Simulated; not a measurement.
## Simulated XPS, UPS and emission spectra of HgS

Wanted: projected DOS of HgS, weighted into photoemission and X-ray emission spectra, at several levels of theory.

Calculated with an electronic-structure code; DFT, PBE, plane-wave PAW, default files, scalar-relativistic, in the first sound run; inputs show where later runs differ.

Most raw output is cut from this account.

### Step 1. Starting point

The structure is trigonal, space group P3_221 (No. 154). The conventional cell has a = 4.145 Å, b = 4.145 Å, c = 9.496 Å, α = 90.00°, β = 90.00°, γ = 120.00°. Nearest to Hg lie 2 S at 2.37 Å. Nearest to S lie 2 Hg at 2.37 Å. Farther neighbours and most contacts between anions are not listed.

### Step 2. The base run

First the ground state, then the DOS by atom and shell, which the cross sections turn into spectra. The DOS is taken on a denser mesh than the density.

input.yaml reads:

```yaml
crystal:
  lattice:
    - [4.145, 0.0, 0.0]
    - [-2.0725, 3.5896752987, 0.0]
    - [0.0, 0.0, 9.496]
  atoms:
    - { symbol: Hg, position: [0.2802, 0.2802, 0.0] }
    - { symbol: Hg, position: [0.0, 0.7198, 0.3333333333] }
    - { symbol: Hg, position: [0.7198, 0.0, 0.6666666667] }
    - { symbol: S, position: [0.5111, 0.5111, 0.5] }
    - { symbol: S, position: [0.0, 0.4889, 0.8333333333] }
    - { symbol: S, position: [0.4889, 0.0, 0.1666666667] }
kpoints:
  mp_grid: { grid: [6, 6, 4] }
  band_path:
    path:
      - [[0.0, 0.0, 0.0], [0.5, 0.0, 0.0], [0.333333, 0.333333, 0.0], [0.0, 0.0, 0.0], [0.0, 0.0, 0.5], [0.5, 0.0, 0.5], [0.333333, 0.333333, 0.5], [0.0, 0.0, 0.5]]
      - [[0.5, 0.0, 0.5], [0.5, 0.0, 0.0]]
      - [[0.333333, 0.333333, 0.5], [0.333333, 0.333333, 0.0]]
    npoints: 10
scf:
  occupations: { method: fermi_dirac, width: 0.02 }
  n_extra_bands: 16
hamiltonian:
  xc: pbe
  pseudopotentials: { kind: paw }
output:
  forces: true
  stress: true
  dos:
    projected: true
    de: 0.05
    e_range: [-30, 12]
    nscf_kmesh: { grid: [12, 12, 6] }
  fatbands: true
```

The run is started by

```
$ dft run input.yaml --threads 2 --pin off --max-ram 4096MiB --backend cpu --events-out ev --progress --plain --runs-dir out
```

The job ended after 62 s (2 threads of Arm Neoverse V2, shared host; peak memory 0.62 GiB).

This step gave:

```
free energy                                    : -44147.2724 eV
Fermi energy                                   : 9.649 eV
symmetry operations                            : 6
pressure                                       : 4.203 GPa
gap on the k-mesh                              : 1.414 eV
zero of energy                                 : valence-band maximum
share of occupied states in no projected shell : 0.0096 of the occupied states in the window
gap on the path                                : 1.414 eV
least direct gap on the path                   : 1.448 eV
valence top on path                            : 2.00e-4 eV
```

The electronic bands at the labelled points (eV, zero at the valence-band maximum; v1 is the highest filled band, c1 the lowest empty one):

```tsv
point	v4	v3	v2	v1	c1	c2	c3	c4
Γ	-1.41	-0.35	-0.03	-0.03	1.41	3.36	3.36	4.90
halfway	-1.54	-1.12	-0.55	-0.26	2.39	3.13	3.79	3.95
M	-2.04	-1.11	-0.75	-0.67	1.77	3.02	3.02	3.42
halfway	-1.81	-1.23	-0.95	-0.94	2.05	2.84	3.51	4.29
K	-2.62	-1.34	-0.82	-0.82	2.46	2.78	2.78	5.58
halfway	-1.54	-1.19	-1.07	-0.26	2.81	2.97	3.61	4.52
Γ	-1.41	-0.35	-0.03	-0.03	1.41	3.36	3.36	4.90
halfway	-1.28	-0.20	-0.08	0.00	1.68	3.04	3.16	4.79
A	-1.31	-0.11	-0.04	-0.04	2.33	2.33	3.01	4.82
halfway	-1.52	-0.91	-0.69	-0.29	2.51	2.93	3.56	4.15
L	-1.81	-1.75	-0.74	-0.69	2.04	2.70	3.16	4.06
halfway	-2.17	-1.92	-1.11	-0.52	2.47	2.74	3.69	4.02
H	-2.04	-1.97	-1.97	-0.59	2.74	3.40	3.40	4.93
halfway	-1.51	-1.00	-0.81	-0.50	2.65	2.86	3.65	4.66
A	-1.31	-0.11	-0.04	-0.04	2.33	2.33	3.01	4.82
jump to L	-1.81	-1.75	-0.74	-0.69	2.04	2.70	3.16	4.06
halfway	-1.91	-1.48	-0.84	-0.60	2.13	2.40	3.35	3.70
M	-2.04	-1.11	-0.75	-0.67	1.77	3.02	3.02	3.42
jump to H	-2.04	-1.97	-1.97	-0.59	2.74	3.40	3.40	4.93
halfway	-2.26	-1.60	-1.46	-0.56	2.64	2.81	3.26	5.20
K	-2.62	-1.34	-0.82	-0.82	2.46	2.78	2.78	5.58
```

Of the projections kept (Hg s, Hg d, S s, S p, not projected), the largest for each band there; the rest of the weight can lie on other orbitals:

```tsv
point	v4	v3	v2	v1	c1	c2	c3	c4
Γ	Hg s 0.40	S p 0.93	S p 0.88	S p 0.88	S p 0.48	not projected 0.47	not projected 0.47	not projected 0.57
M	S p 0.93	S p 0.86	S p 0.84	S p 0.84	S p 0.37	S p 0.39	Hg s 0.33	not projected 0.91
K	S p 0.83	S p 0.89	S p 0.84	S p 0.84	Hg s 0.36	S p 0.37	S p 0.37	not projected 0.72
Γ	Hg s 0.40	S p 0.93	S p 0.88	S p 0.88	S p 0.48	not projected 0.47	not projected 0.47	not projected 0.57
A	S p 0.88	S p 0.91	S p 0.86	S p 0.86	S p 0.43	S p 0.43	not projected 1.00	Hg s 0.45
L	S p 0.71	S p 0.84	S p 0.78	S p 0.84	S p 0.39	S p 0.52	not projected 0.92	not projected 0.39
```

The DOS has structure finer than the step of the table below, so its rows give means over 1 eV, whole bins alone (the curve runs from -14.8 to 10.1 eV). Peaks (eV: height): total -12.0: 8.88, -6.4: 19.5, -5.8: 47.0, -4.1: 9.31; Hg 5d -6.4: 17.6, -5.8: 46.4; S 3p -4.1: 3.45, -1.8: 5.08, -1.1: 4.88, -0.5: 6.15; S 3s -12.7: 5.97, -12.0: 8.37; Hg 6s -4.1: 3.36, -3.6: 1.70, 2.5: 1.55, 3.5: 1.83.

* holds the states left over by the projection beside any projected weight of its own. DOS against E, zero at the valence-band maximum; means over each step; values in states/eV/cell:

```tsv
E (eV)	total	Hg 5d	S 3p	S 3s	Hg 6s	Hg 6p*
-14	0	0	0	0	0	0
-13	3.00	0.348	0.0392	2.22	0.387	0.00180
-12	3.00	0.171	0.0281	2.67	0.107	0.00707
-11	0	0	0	0	0	0
-10	0	0	0	0	0	0
-9	0	0	0	0	0	0
-8	1.43	0.991	0.336	0.0214	0.0755	0.00956
-7	8.39	6.85	1.15	0.217	0.138	0.0338
-6	19.9	19.0	0.564	0.193	0.0970	0.0329
-5	0.434	0.284	0.0602	0.0356	0.0520	0.00186
-4	5.09	1.04	2.08	0.169	1.76	0.0460
-3	2.43	0.190	1.75	0.0950	0.318	0.0752
-2	4.16	0.269	3.51	0.0531	0.174	0.154
-1	4.84	0.400	4.07	0.0374	0.165	0.174
0	1.35	0.126	1.14	0.00349	0.0458	0.0318
1	0.00530	5.7e-4	0.00238	7.3e-4	0.00151	1.0e-4
2	1.46	0.0716	0.575	0.0827	0.510	0.224
3	3.38	0.112	1.24	0.118	1.17	0.738
4	2.81	0.0482	0.585	0.0305	0.532	1.61
5	2.42	0.0106	0.143	0.00567	0.0897	2.18
6	3.59	0.0174	0.172	0.00805	0.123	3.27
7	4.14	0.0231	0.184	0.00832	0.136	3.79
8	2.06	0.00454	0.0375	0.00151	0.0186	1.99
9	3.07	0.00338	0.0387	0.00156	0.00968	3.02
```

This run's widths, added to any smearing of the DOS itself: Gaussian 0.35 eV, Lorentzian 0.1 eV plus 0.05 an eV of depth. Intensity against binding energy, zero at the valence-band maximum; values in % of the maximum within 13 eV:

```tsv
binding energy (eV)	40.8 eV	1486.7 eV	9251.7 eV
-1	0.243	0.276	0.270
0	1.01	1.36	1.09
1	2.98	4.37	3.32
2	2.63	3.98	3.16
3	2.52	3.54	3.79
4	7.98	10.2	13.5
5	9.37	9.62	9.89
6	99.0	99.0	99.0
7	34.2	34.8	34.7
8	7.11	7.33	7.37
9	1.68	1.80	1.81
10	0.900	1.10	1.13
11	0.793	1.38	1.44
12	2.48	6.61	6.94
13	2.56	6.04	6.70
14	0.528	1.08	1.19
```

Maxima picked by a test of local sharpness, so broad peaks and shoulders can be missing; peaks within 0.45 eV of a curve's cut are left out. Valence peaks, by row:

```tsv
photon energy (eV)	binding energy (eV)	height (% of the maximum within 13 eV)	main shell	its share (%)
40.8	6.018	100	Hg 5d	99.81
40.8	4.168	8.561	Hg 5d	95.81
1487	12.47	8.679	S 3s	75.81
1487	6.018	100	Hg 5d	99.2
1487	4.118	10.77	Hg 5d	75.49
9252	12.52	9.342	S 3s	70.31
9252	6.018	100	Hg 5d	99.13
9252	4.118	14.17	Hg 5d	57.36
```

Shapes are the site's partial DOS without matrix elements, which overweights lines from ligand s bands. Intensity against emission energy less the core level's binding energy, zero at the valence-band maximum; read off at these points; values in % of the unpolarised maximum:

```tsv
emission energy less the core level's binding energy (eV)	S K-beta	S K-beta, E along x	S K-beta, E along y	S K-beta, E along z	S L2,3
-14.0	0.694	0.725	0.725	0.631	12.6
-13.0	1.28	1.41	1.41	1.02	70.0
-12.0	1.41	1.49	1.49	1.26	81.0
-11.0	1.30	1.26	1.26	1.40	13.9
-10.0	1.82	1.64	1.64	2.16	4.03
-9.0	3.54	2.93	2.93	4.76	2.14
-8.0	11.4	8.43	8.43	17.4	2.71
-7.0	24.6	23.2	23.2	27.6	7.74
-6.6	26.0	26.0	26.0	26.0	8.06
-6.0	20.1	20.3	20.3	19.6	7.38
-5.0	18.3	18.1	18.1	18.6	3.26
-4.0	45.9	42.2	42.2	53.2	6.28
-3.0	58.2	56.5	56.5	61.5	4.22
-2.0	89.9	99.5	99.5	70.8	2.48
-1.4	99.8	109	109	80.8	2.26
-1.3	99.9	108	108	82.8	2.16
-1.0	97.6	103	103	86.4	1.75
0.0	43.8	46.5	46.5	38.4	0.405
1.0	8.47	9.02	9.02	7.38	0.173
```

Shapes are the site's partial DOS without matrix elements, which overweights lines from ligand s bands. Emission peaks, by row:

```tsv
line	energy (eV)	height (%)
S K-beta	-6.668	26.17
S K-beta	-1.318	100
S K-beta, E along x	-6.618	26.05
S K-beta, E along x	-1.468	109.6
S K-beta, E along y	-6.618	26.05
S K-beta, E along y	-1.468	109.6
S K-beta, E along z	-7.068	27.6
S K-beta, E along z	-0.9679	86.6
S L2,3	-12.42	100
S L2,3	-6.768	8.177
S L2,3	-3.768	6.665
```

The broadened DOS, unweighted empty DOS has structure finer than the step of the table below, so its rows give means over 0.5 eV, whole bins alone (the curve runs from -0.943 to 9.46 eV). Peaks (eV: height): 2.66: 3.65, 3.56: 3.79, 5.36: 3.96, 7.06: 4.55, 8.86: 3.59.

The broadened DOS, unweighted empty DOS by E, zero at the valence-band maximum; means over each step:

```tsv
E (eV)	broadened DOS, unweighted empty DOS (states/eV/cell)
0.5	6.7e-6
1.0	0.00500
1.5	0.152
2.0	1.32
2.5	3.34
3.0	3.21
3.5	3.53
4.0	2.55
4.5	1.71
5.0	2.34
5.5	3.89
6.0	3.68
6.5	3.47
7.0	4.38
7.5	2.38
8.0	2.09
8.5	3.31
9.0	3.25
```

The spectra weight each projected shell by its atomic cross section (Dirac–Hartree–Slater) and angular factor, for linear light with the analyser at 0° from the polarisation. Broadening, on top of any smearing of the DOS itself: a Gaussian of 0.35 eV and a Lorentzian of 0.1 eV plus 0.05 times the binding energy (full widths), Fermi edge at 77 K. Curves are cut 10 eV under the photon energy, above any shell that the free atom's threshold puts out of reach, or at the lower edge of the window: 14.9 eV at 40.8 eV, 14.9 eV at 1486.7 eV and 14.9 eV at 9251.7 eV. A star in tables and legends marks shells that hold the states left over by the projection (1.0 % of the filled ones), a stand-in for orbitals that the files don't project on. Dipole terms alone, which is rough above 3 keV; no background, satellites or final-state effects.

How the area divides among the shells (%):

```tsv
shell	40.8 eV	1486.7 eV	9251.7 eV
Hg 6s	0.0	1.4	5.7
Hg 5d	96.7	87.3	86.1
S 3s	2.0	7.6	7.6
S 3p	1.2	3.6	0.4
```

Cross sections used, in Mb an electron:

```tsv
shell	40.8 eV	1486.7 eV	9251.7 eV
Hg 6s	0.016	3.3e-4	1.3e-5
Hg 5d	4.1	0.0028	3.1e-5
S 3s	0.21	9.8e-4	1.0e-5
S 3p	0.14	2.5e-4	5.0e-7
```

At this lattice the functional leaves a pressure of 4.2 GPa, which widens the bands against the functional's own equilibrium.

### Step 3. With spin–orbit coupling

This step: DFT, PBE, plane-wave PAW, default files, with spin-orbit coupling.

Spin–orbit coupling splits and shifts levels of heavy atoms, so the bands are solved again with spinors.

Edit input.yaml of step 2 so:

```diff
@@ -22,6 +22,6 @@
   occupations: { method: fermi_dirac, width: 0.02 }
-  n_extra_bands: 16
+  n_extra_bands: 32
 hamiltonian:
   xc: pbe
-  pseudopotentials: { kind: paw }
+  pseudopotentials: { kind: paw_fr }
 output:
@@ -34,2 +34,6 @@
     nscf_kmesh: { grid: [12, 12, 6] }
+    method: { smearing: { sigma: 0.08, scheme: gaussian } }
   fatbands: true
+magnetization:
+  noncollinear: true
+  spin_orbit: true
```

The job ended after 7.4 min (2 threads; peak memory 1.6 GiB).

This step gave:

* free energy: -44269.2006 eV
* Fermi energy: 9.670 eV
* pressure: 3.619 GPa
* gap on the k-mesh: 1.405 eV
* share of occupied states in no projected shell: 0.0103 of the occupied states in the window
* gap on the path: 1.394 eV
* least direct gap on the path: 1.440 eV
* valence top on path: 0.0107 eV

The electronic bands at the labelled points (eV, zero at the valence-band maximum; v1 is the highest filled band, c1 the lowest empty one):

```tsv
point	v4	v3	v2	v1	c1	c2	c3	c4
Γ	-0.05	-0.05	-0.04	-0.04	1.41	1.41	3.26	3.26
halfway	-0.58	-0.55	-0.30	-0.26	2.35	2.37	3.07	3.10
M	-0.77	-0.77	-0.67	-0.67	1.72	1.72	2.93	2.93
halfway	-1.06	-1.00	-0.91	-0.88	2.00	2.00	2.78	2.81
K	-0.86	-0.86	-0.86	-0.80	2.40	2.40	2.63	2.73
halfway	-1.12	-1.04	-0.32	-0.23	2.77	2.77	2.92	2.95
Γ	-0.05	-0.05	-0.04	-0.04	1.41	1.41	3.26	3.26
halfway	-0.11	-0.09	-0.01	0.00	1.64	1.69	2.97	2.97
A	-0.05	-0.05	-0.03	-0.03	2.28	2.28	2.34	2.34
halfway	-0.72	-0.70	-0.33	-0.28	2.43	2.52	2.87	2.90
L	-0.76	-0.76	-0.72	-0.72	2.01	2.01	2.67	2.67
halfway	-1.14	-1.13	-0.54	-0.53	2.42	2.42	2.67	2.74
H	-1.96	-1.96	-0.60	-0.60	2.70	2.70	3.33	3.33
halfway	-0.83	-0.81	-0.54	-0.49	2.60	2.60	2.82	2.83
A	-0.05	-0.05	-0.03	-0.03	2.28	2.28	2.34	2.34
jump to L	-0.76	-0.76	-0.72	-0.72	2.01	2.01	2.67	2.67
halfway	-0.87	-0.85	-0.64	-0.59	2.06	2.12	2.30	2.39
M	-0.77	-0.77	-0.67	-0.67	1.72	1.72	2.93	2.93
jump to H	-1.96	-1.96	-0.60	-0.60	2.70	2.70	3.33	3.33
halfway	-1.47	-1.46	-0.61	-0.55	2.53	2.65	2.73	2.79
K	-0.86	-0.86	-0.86	-0.80	2.40	2.40	2.63	2.73
```

Of the projections kept (Hg s, Hg d, S s, S p, not projected), the largest for each band there; the rest of the weight can lie on other orbitals:

```tsv
point	v4	v3	v2	v1	c1	c2	c3	c4
Γ	S p 0.87	S p 0.87	S p 0.86	S p 0.86	S p 0.48	S p 0.48	not projected 0.51	not projected 0.51
M	S p 0.84	S p 0.84	S p 0.82	S p 0.82	S p 0.35	S p 0.35	Hg s 0.32	Hg s 0.32
K	S p 0.82	S p 0.82	S p 0.85	S p 0.82	Hg s 0.35	Hg s 0.35	S p 0.34	S p 0.35
Γ	S p 0.87	S p 0.87	S p 0.86	S p 0.86	S p 0.48	S p 0.48	not projected 0.51	not projected 0.51
A	S p 0.86	S p 0.86	S p 0.85	S p 0.85	S p 0.42	S p 0.42	S p 0.42	S p 0.42
L	S p 0.77	S p 0.77	S p 0.82	S p 0.82	S p 0.38	S p 0.38	S p 0.51	S p 0.51
```

This run's widths, added to any smearing of the DOS itself: Gaussian 0.1 eV, Lorentzian 0.1 eV. Intensity against binding energy, zero at the valence-band maximum; values in % of the maximum within 13 eV:

```tsv
binding energy (eV)	100 eV	150 eV	1486.7 eV	5414.7 eV
-1	0.198	0.483	0.103	0.0913
0	3.03	8.75	1.07	0.797
1	13.2	39.1	4.35	3.12
2	13.4	40.5	4.28	3.05
3	7.31	20.7	3.13	2.75
4	20.2	41.0	15.3	16.5
5	36.3	37.8	36.0	36.0
6	31.0	36.2	29.5	29.3
7	55.1	55.8	54.9	54.9
8	25.7	30.3	24.3	24.1
9	0.721	0.881	0.684	0.679
10	0.323	0.477	0.300	0.294
11	0.311	0.667	0.275	0.260
12	10.9	34.5	8.84	7.62
13	10.3	29.4	8.98	8.44
14	0.236	0.602	0.205	0.193
15	0.0975	0.218	0.0855	0.0812
```

Spectra as before, but with a recipe of its own (widths, and in some runs the light), which changes peak heights and what is resolved: Gaussian 0.1 eV, Lorentzian 0.1 eV plus 0 times the binding energy, linear light, analyser at 10°, Fermi edge at 20 K; some photon energies differ too.

The two runs compared:

```tsv
quantity	this run	base run	difference
gap on the path (eV)	1.394	1.4138	-0.0198
least direct gap on the path (eV)	1.4398	1.448	-0.00820
gap on the k-mesh (eV)	1.4047	1.4140	-0.00926
```

At this level the gap is 1.39 eV on the path.

### Step 4. With RPBE

This step: DFT, RPBE, plane-wave PAW, default files, scalar-relativistic.

The run is repeated with RPBE on the same cell, to see how much the levels hang on the functional.

Edit input.yaml of step 3 so:

```diff
@@ -22,6 +22,6 @@
   occupations: { method: fermi_dirac, width: 0.02 }
-  n_extra_bands: 32
+  n_extra_bands: 16
 hamiltonian:
-  xc: pbe
-  pseudopotentials: { kind: paw_fr }
+  xc: rpbe
+  pseudopotentials: { kind: paw }
 output:
@@ -34,6 +34,2 @@
     nscf_kmesh: { grid: [12, 12, 6] }
-    method: { smearing: { sigma: 0.08, scheme: gaussian } }
   fatbands: true
-magnetization:
-  noncollinear: true
-  spin_orbit: true
```

Elapsed: 62 s, on 2 threads; peak memory 0.63 GiB.

Numbers from this step:

```yaml
free_energy: -44201.3537 eV
fermi_energy: 9.792 eV
pressure: 6.638 GPa
gap_on_the_k_mesh: 1.489 eV
share_of_occupied_states_in_no_projected_shell: 0.0093 of the occupied states in the window
gap_on_the_path: 1.489 eV
least_direct_gap_on_the_path: 1.523 eV
valence_top_on_path: 1.00e-4 eV
```

The electronic bands at the labelled points (eV, zero at the valence-band maximum; v1 is the highest filled band, c1 the lowest empty one):

```tsv
point	v4	v3	v2	v1	c1	c2	c3	c4
Γ	-1.36	-0.35	-0.03	-0.03	1.49	3.47	3.47	4.97
halfway	-1.53	-1.10	-0.54	-0.25	2.47	3.19	3.85	4.08
M	-2.02	-1.10	-0.74	-0.66	1.87	3.08	3.12	3.54
halfway	-1.79	-1.22	-0.93	-0.92	2.14	2.91	3.58	4.40
K	-2.59	-1.32	-0.81	-0.81	2.54	2.85	2.85	5.69
halfway	-1.53	-1.17	-1.05	-0.25	2.88	3.03	3.67	4.63
Γ	-1.36	-0.35	-0.03	-0.03	1.49	3.47	3.47	4.97
halfway	-1.26	-0.20	-0.08	0.00	1.75	3.12	3.30	4.85
A	-1.30	-0.11	-0.04	-0.04	2.42	2.42	3.16	4.87
halfway	-1.50	-0.90	-0.68	-0.29	2.59	3.01	3.64	4.28
L	-1.78	-1.74	-0.72	-0.68	2.12	2.75	3.30	4.16
halfway	-2.14	-1.88	-1.09	-0.50	2.55	2.80	3.75	4.14
H	-2.02	-1.94	-1.94	-0.56	2.81	3.45	3.45	5.06
halfway	-1.49	-0.99	-0.80	-0.49	2.73	2.93	3.71	4.77
A	-1.30	-0.11	-0.04	-0.04	2.42	2.42	3.16	4.87
jump to L	-1.78	-1.74	-0.72	-0.68	2.12	2.75	3.30	4.16
halfway	-1.89	-1.45	-0.83	-0.59	2.21	2.49	3.47	3.78
M	-2.02	-1.10	-0.74	-0.66	1.87	3.08	3.12	3.54
jump to H	-2.02	-1.94	-1.94	-0.56	2.81	3.45	3.45	5.06
halfway	-2.23	-1.58	-1.44	-0.54	2.71	2.88	3.32	5.32
K	-2.59	-1.32	-0.81	-0.81	2.54	2.85	2.85	5.69
```

Of the projections kept (Hg s, Hg d, S s, S p, not projected), the largest for each band there; the rest of the weight can lie on other orbitals:

```tsv
point	v4	v3	v2	v1	c1	c2	c3	c4
Γ	Hg s 0.39	S p 0.93	S p 0.88	S p 0.88	S p 0.47	not projected 0.45	not projected 0.45	not projected 0.60
M	S p 0.93	S p 0.86	S p 0.84	S p 0.84	S p 0.38	Hg s 0.38	Hg s 0.34	not projected 0.92
K	S p 0.83	S p 0.89	S p 0.84	S p 0.84	Hg s 0.37	S p 0.37	S p 0.37	not projected 0.73
Γ	Hg s 0.39	S p 0.93	S p 0.88	S p 0.88	S p 0.47	not projected 0.45	not projected 0.45	not projected 0.60
A	S p 0.88	S p 0.91	S p 0.86	S p 0.86	S p 0.42	S p 0.42	not projected 1.00	Hg s 0.45
L	S p 0.71	S p 0.85	S p 0.78	S p 0.84	S p 0.39	S p 0.51	not projected 0.95	not projected 0.37
```

The DOS has structure finer than the step of the table below, so its rows give means over 1 eV, whole bins alone (the curve runs from -14.8 to 10.1 eV). Peaks (eV: height): total -6.5: 21.2, -6.2: 24.7, -5.9: 41.4, -4.1: 9.52; Hg 5d -6.5: 19.1, -6.2: 23.5, -5.9: 40.7; S 3p -4.1: 3.58, -1.8: 5.27, -1.1: 4.81, -0.5: 5.66; S 3s -12.7: 5.81, -12.4: 4.58, -12.0: 7.30; Hg 6s -4.1: 3.44, -3.6: 1.70, 2.6: 1.70, 3.6: 2.00.

* holds the states left over by the projection beside any projected weight of its own. The DOS by E, zero at the valence-band maximum; means over each step; values in states/eV/cell:

```tsv
E (eV)	total	Hg 5d	S 3p	S 3s	Hg 6s	Hg 6p*
-14	0	0	0	0	0	0
-13	2.91	0.340	0.0375	2.15	0.377	0.00167
-12	3.09	0.181	0.0287	2.75	0.113	0.00799
-11	0	0	0	0	0	0
-10	0	0	0	0	0	0
-9	0	0	0	0	0	0
-8	1.39	0.964	0.322	0.0193	0.0713	0.00918
-7	8.42	6.90	1.14	0.217	0.132	0.0333
-6	19.9	19.0	0.554	0.199	0.0936	0.0322
-5	0.337	0.246	0.0331	0.0334	0.0241	0.00139
-4	5.04	1.02	2.07	0.158	1.75	0.0442
-3	2.46	0.192	1.76	0.0990	0.341	0.0718
-2	4.18	0.264	3.53	0.0527	0.176	0.149
-1	4.86	0.397	4.10	0.0372	0.164	0.167
0	1.41	0.132	1.19	0.00356	0.0493	0.0323
1	5.4e-4	6.0e-5	2.4e-4	7.7e-5	1.6e-4	8.7e-6
2	1.14	0.0584	0.451	0.0696	0.404	0.160
3	3.26	0.114	1.23	0.126	1.18	0.601
4	3.00	0.0558	0.684	0.0386	0.650	1.57
5	2.33	0.0104	0.137	0.00531	0.0865	2.09
6	3.70	0.0167	0.168	0.00837	0.124	3.38
7	4.15	0.0222	0.174	0.00832	0.131	3.81
8	1.96	0.00522	0.0436	0.00172	0.0264	1.89
9	3.13	0.00333	0.0382	0.00170	0.00982	3.07
```

The two runs compared:

```tsv
quantity	this run	base run	difference
gap on the path (eV)	1.4893	1.4138	0.0755
least direct gap on the path (eV)	1.523	1.448	0.0750
gap on the k-mesh (eV)	1.4894	1.4140	0.0754
```

One result that differs is the gap on the path, 1.49 eV against 1.41 eV.

At this level the gap is 1.49 eV on the path.

(Part 1 of 2 ends here.)

[Logs are printed without paths, hosts, clocks, repeated set-up lines and the standing remarks that a program may print on its own settings, such as how far it seeks lower states.]

[Hosts, paths, dates, database ids (printed as entryN), source tags and the programs' standing remarks are cut or masked in the printed files.]

[Maps of the electrostatic potential energy from the program leave out the sawtooth potential of an applied field or a dipole correction, so their vacuum need not be flat; work functions include it.]

[Peak lists hold at most the 14 tallest peaks of each spectrum; further lines can be left out.]
